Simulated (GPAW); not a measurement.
# Energy-loss spectra of AlN at finite momentum

What would EELS show for AlN at finite q?

Method: DFT, LDA, plane-wave PAW (GPAW data sets), scalar-relativistic, RPA, finite momentum transfer, in GPAW 26.7.0.

**1. Starting point**

The structure is cubic, space group Fm-3m (No. 225). The conventional cell has a = 3.956 Å, b = 3.956 Å, c = 3.956 Å, α = 90.00°, β = 90.00°, γ = 90.00°. Nearest to Al lie 6 N at 1.98 Å. Nearest to N lie 6 Al at 1.98 Å. Farther neighbours and most contacts between anions are not listed.

**2. Ground state**

First the ground state: is it a metal or has it a gap?

This step: DFT, LDA, plane-wave PAW (GPAW data sets), scalar-relativistic, ground state (GPAW 26.7.0).

Input file gs.py:

```python
from ase import Atoms
from ase.dft.bandgap import bandgap
from gpaw import GPAW, PW, FermiDirac

atoms = Atoms(['Al', 'N'],
              cell=[[0.000000000000, 1.978000000000, 1.978000000000],
                    [1.978000000000, 0.000000000000, 1.978000000000],
                    [1.978000000000, 1.978000000000, 0.000000000000]],
              scaled_positions=[[0.000000000000, 0.000000000000, 0.000000000000],
                                [0.500000000000, 0.500000000000, 0.500000000000]],
              pbc=[True, True, True])
atoms.calc = GPAW(mode=PW(400), xc='LDA', kpts={'size': (10, 10, 10), 'gamma': True},
                  occupations=FermiDirac(0.05), maxiter=150, txt='gs.txt')
print('energy (eV)', atoms.get_potential_energy())
print('Fermi level (eV)', atoms.calc.get_fermi_level())
print('valence electrons', atoms.calc.get_number_of_electrons())
print('gap (eV)', bandgap(atoms.calc, output=None)[0])
print('direct gap (eV)', bandgap(atoms.calc, direct=True, output=None)[0])
atoms.calc.write('gs.gpw')
```

Run with:

```
> OMP_NUM_THREADS=1 python gs.py
```

Numbers of over 12 decimals in the logs are rounded to 6 here.

Output:

```text
__  _  _
 | _ |_)|_||  |
 |__||  | ||/\| - 26.7.0

Versions:
  Python: 3.12.14
  ASE:    3.29.0
  Numpy:  2.5.5
  Scipy:  1.18.1
  Libxc:  7.0.0

Input parameters:
  mode=PW(ecut=400.0),
  kpts=MonkhorstPack(size=(10, 10, 10), gamma=True),
  maxiter=150,
  occupations=Occupations(name='fermi-dirac', width=0.05, fixmagmom=False),
  xc=XC(name='LDA')

Diagonalizing LCAO Hamiltonian
Converting LCAO to pw mode

[...]
|          6 |        30.420 |     0.000 |
|          7 |        30.420 |     0.000 |

Gap: 4.903 eV
Transition (v -> c):
  (s=0, k=0, n=3, [0.00, 0.00, 0.00]) -> (s=0, k=41, n=4, [0.50, 0.50, 0.00])
Direct/indirect transitions are different
Direct gap: 6.283 eV
Transition at: (s=0, k=0, n=3, [0.00, 0.00, 0.00])

--- standard output ---
energy (eV) -14.162776
Fermi level (eV) 12.098095
valence electrons 8.0
gap (eV) 4.902510
direct gap (eV) 6.283445
[key lines of the parts left out:]
Converged in 8 steps
Free energy:     -14.162776
dipole moment: (-6.744142, -6.744142, -6.744142)  # |e|*Ang
```

Wall time 3.1 s (1 thread of Arm Neoverse V2, shared host); peak memory 0.12 GiB.

Read-outs, printed or worked out from the files:

```
energy                 : -14.16 eV
Fermi energy           : 12.10 eV
gap on the k-mesh      : 4.903 eV
direct gap on the mesh : 6.283 eV
electrons              : 8
```

There is a gap, 4.90 eV on this mesh (points off the mesh can give less).

**3. Bands for the response**

At the fixed density, many empty bands are solved on the mesh of the response, since the spectrum sums over them.

This step: DFT, LDA, plane-wave PAW (GPAW data sets), scalar-relativistic, bands at fixed density (GPAW 26.7.0).

Input file nscf.py:

```python
from ase.dft.bandgap import bandgap
from gpaw import GPAW, FermiDirac

calc = GPAW('gs.gpw').fixed_density(kpts={'size': (16, 16, 16), 'gamma': True}, nbands=21, convergence={'bands': 15},
                                    occupations=FermiDirac(0.001), txt='nscf.txt')
print('gap (eV)', bandgap(calc, output=None)[0])
print('direct gap (eV)', bandgap(calc, direct=True, output=None)[0])
print('top band over the Fermi level (eV)', min(calc.get_eigenvalues(kpt=k)[14] for k in range(len(calc.get_ibz_k_points()))) - calc.get_fermi_level())
calc.write('full.gpw', mode='all')
```

Run with:

```
> OMP_NUM_THREADS=1 python nscf.py
```

Output:

```text
Diagonalizing LCAO Hamiltonian
Converting LCAO to pw mode
convergence criteria:
- Maximum integral of absolute [eigenst]ate change: 4e-08 eV^2 / valence electron
maximum number of iterations: 150

SCF iterations
|iter     |      energy | eigst |  dens |
|iter:   1||             | +2.86 |       |
|iter:   2||             | +0.96 |       |
|iter:   3||             | -1.61 |       |
|iter:   4||             | -3.63 |       |
|iter:   5||             | -5.96 |       |
|iter:   6||             | -7.37 |       |
|iter:   7||             | -8.40c|       |
SCF steps: 7
  __  _  _
 | _ |_)|_||  |
 |__||  | ||/\| - 26.7.0

Versions:
  Python: 3.12.14
  ASE:    3.29.0
  Numpy:  2.5.5
  Scipy:  1.18.1
  Libxc:  7.0.0

Input parameters:
  mode=PW(ecut=400.0),
  convergence={'bands': 15},
  gpts=array([14, 14, 14]),
  kpts=MonkhorstPack(size=(16, 16, 16), gamma=True),
  maxiter=150,
  nbands=21,
  occupations=Occupations(name='fermi-dirac', width=0.001, fixmagmom=False),
  parallel={},
  xc=XC(name='LDA')

--- standard output ---
gap (eV) 4.902510
direct gap (eV) 6.283445
top band over the Fermi level (eV) 29.308900
```

Run time: 12 s. Hardware: 1 thread; peak memory 0.14 GiB.

**4. Loss at finite momentum**

At finite momentum transfer the loss function −Im 1/ε shows plasmons and single-particle transitions.

This step: DFT, LDA, plane-wave PAW (GPAW data sets), scalar-relativistic, RPA, finite momentum transfer (GPAW 26.7.0).

Input file eels.py:

```python
import numpy as np
from gpaw.response.df import DielectricFunction

df = DielectricFunction('full.gpw', frequencies={'type': 'nonlinear', 'domega0': 0.03, 'omega2': 8},
                        ecut=80,
                        eta=0.2,
                        nbands=15,
                        txt='df.txt')
for i, q_c in enumerate([[0.0625000000, 0.0000000000, 0.0000000000], [0.1250000000, 0.0000000000, 0.0000000000], [0.1875000000, 0.0000000000, 0.0000000000], [0.3750000000, 0.0000000000, 0.0000000000], [0.5000000000, 0.0000000000, 0.0000000000]]):
    df.get_eels_spectrum(xc='RPA', q_c=np.array(q_c), filename=f'eels_{i}.csv')
```

Run with:

```
> OMP_NUM_THREADS=1 python eels.py
```

Output:

```text
Using integrator: PointIntegrator
NonLinearFrequencyDescriptor(from 0.000 to 55.235 eV, 478 points)
Nonperiodic BCs:  [False False False]
Using integrator: PointIntegrator
NonLinearFrequencyDescriptor(from 0.000 to 55.235 eV, 478 points)
Nonperiodic BCs:  [False False False]

Calculating chi0 body with:
    Ground state adapter containing:
    Number of spins: 1
    Number of kpoints: 4096
    Number of irreducible kpoints: 145
    Number of completely occupied states: 4
    Number of partially occupied states: 4

    Linear response parametrization:
    q_c: [0.0625, 0.0, 0.0]
    Number of frequency points: 478
    Planewave cutoff: 80.0
    Number of bands: 15
    Number of planewaves: 24
    Broadening (eta): 0.2

Integrating chi0 body.

Symmetries of q_c:
    Direct symmetries (Uq -> q): 6
    Indirect symmetries (TUq -> q): 0
In total 6 allowed symmetries.

816 groups of equivalent kpoints. 80.078125% reduction.

Integral kind: spectral function
```

The job ended after 16 s (1 thread; peak memory 0.2 GiB).

Read-outs, printed or worked out from the files:

| Quantity | Value |
| --- | --- |
| centre of weight of the strongest loss peak in the window | 26.24 eV |

The loss function −Im 1/ε(q,E) has structure finer than the step of the table below, so its rows give means over 1 eV, whole bins alone (the curve runs from 0 to 29.3 eV). Peaks (eV: height): q = 0.17 Å⁻¹ 25.9: 4.07; q = 0.34 Å⁻¹ 26.3: 3.77; q = 0.52 Å⁻¹ 27.1: 3.37; q = 1.03 Å⁻¹ 26.8: 1.92; q = 1.38 Å⁻¹ 26.3: 1.49.

The momentum lies along (-0.58, 0.58, 0.58); shown as far as the bands summed reach, 29 eV. Loss function −Im 1/ε(q,E) against energy loss; means over each step:

| energy loss (eV) | q = 0.17 Å⁻¹ | q = 0.34 Å⁻¹ | q = 0.52 Å⁻¹ | q = 1.03 Å⁻¹ | q = 1.38 Å⁻¹ |
| --- | --- | --- | --- | --- | --- |
| 1 | 6.2e-4 | 5.9e-4 | 5.5e-4 | 4.1e-4 | 3.3e-4 |
| 2 | 0.00127 | 0.00121 | 0.00112 | 8.3e-4 | 6.8e-4 |
| 3 | 0.00199 | 0.00188 | 0.00174 | 0.00128 | 0.00105 |
| 4 | 0.00283 | 0.00267 | 0.00246 | 0.00180 | 0.00147 |
| 5 | 0.00393 | 0.00366 | 0.00334 | 0.00245 | 0.00201 |
| 6 | 0.00598 | 0.00516 | 0.00459 | 0.00379 | 0.00329 |
| 7 | 0.0132 | 0.00986 | 0.00764 | 0.00918 | 0.00757 |
| 8 | 0.0316 | 0.0268 | 0.0227 | 0.0152 | 0.0131 |
| 9 | 0.0629 | 0.0600 | 0.0510 | 0.0203 | 0.0164 |
| 10 | 0.0957 | 0.0896 | 0.0763 | 0.0334 | 0.0223 |
| 11 | 0.173 | 0.141 | 0.108 | 0.0439 | 0.0299 |
| 12 | 0.209 | 0.178 | 0.146 | 0.0543 | 0.0399 |
| 13 | 0.194 | 0.197 | 0.172 | 0.0810 | 0.0524 |
| 14 | 0.205 | 0.194 | 0.184 | 0.116 | 0.0889 |
| 15 | 0.244 | 0.242 | 0.227 | 0.147 | 0.135 |
| 16 | 0.268 | 0.268 | 0.269 | 0.187 | 0.166 |
| 17 | 0.315 | 0.297 | 0.287 | 0.269 | 0.211 |
| 18 | 0.350 | 0.347 | 0.331 | 0.374 | 0.348 |
| 19 | 0.407 | 0.405 | 0.403 | 0.409 | 0.410 |
| 20 | 0.536 | 0.526 | 0.502 | 0.450 | 0.430 |
| 21 | 0.593 | 0.577 | 0.586 | 0.521 | 0.477 |
| 22 | 0.702 | 0.715 | 0.729 | 0.662 | 0.551 |
| 23 | 1.17 | 1.12 | 1.09 | 0.906 | 0.648 |
| 24 | 1.92 | 1.84 | 1.63 | 1.26 | 0.845 |
| 25 | 3.07 | 2.81 | 2.46 | 1.53 | 1.10 |
| 26 | 3.96 | 3.64 | 3.20 | 1.75 | 1.36 |
| 27 | 3.39 | 3.36 | 3.26 | 1.83 | 1.17 |
| 28 | 2.55 | 2.56 | 2.52 | 1.73 | 1.16 |

**5. Outcome**

| Item | Value |
| --- | --- |
| centre of weight of the strongest loss peak in the window (loss at finite momentum, q = 0.17 per Å) | 26.2 eV |

What this shows: At q = 0.17 Å⁻¹ the loss function has distinct maxima near 25.9 eV. Heights and fine structure depend on the k-mesh and the broadening typed. The window ends at 29 eV, and stronger loss can lie above it. Excitons are missing, and the LDA gap sets the onset of loss too low as a rule.

[Machine, clock and banner lines and Python warnings are left out of the logs.]

[Logs are printed without paths, hosts, clocks, repeated set-up lines and the standing remarks that a program may print on its own settings, such as how far it seeks lower states.]

[Hosts, paths, dates, database ids (printed as entryN), source tags and the programs' standing remarks are cut or masked in the printed files.]
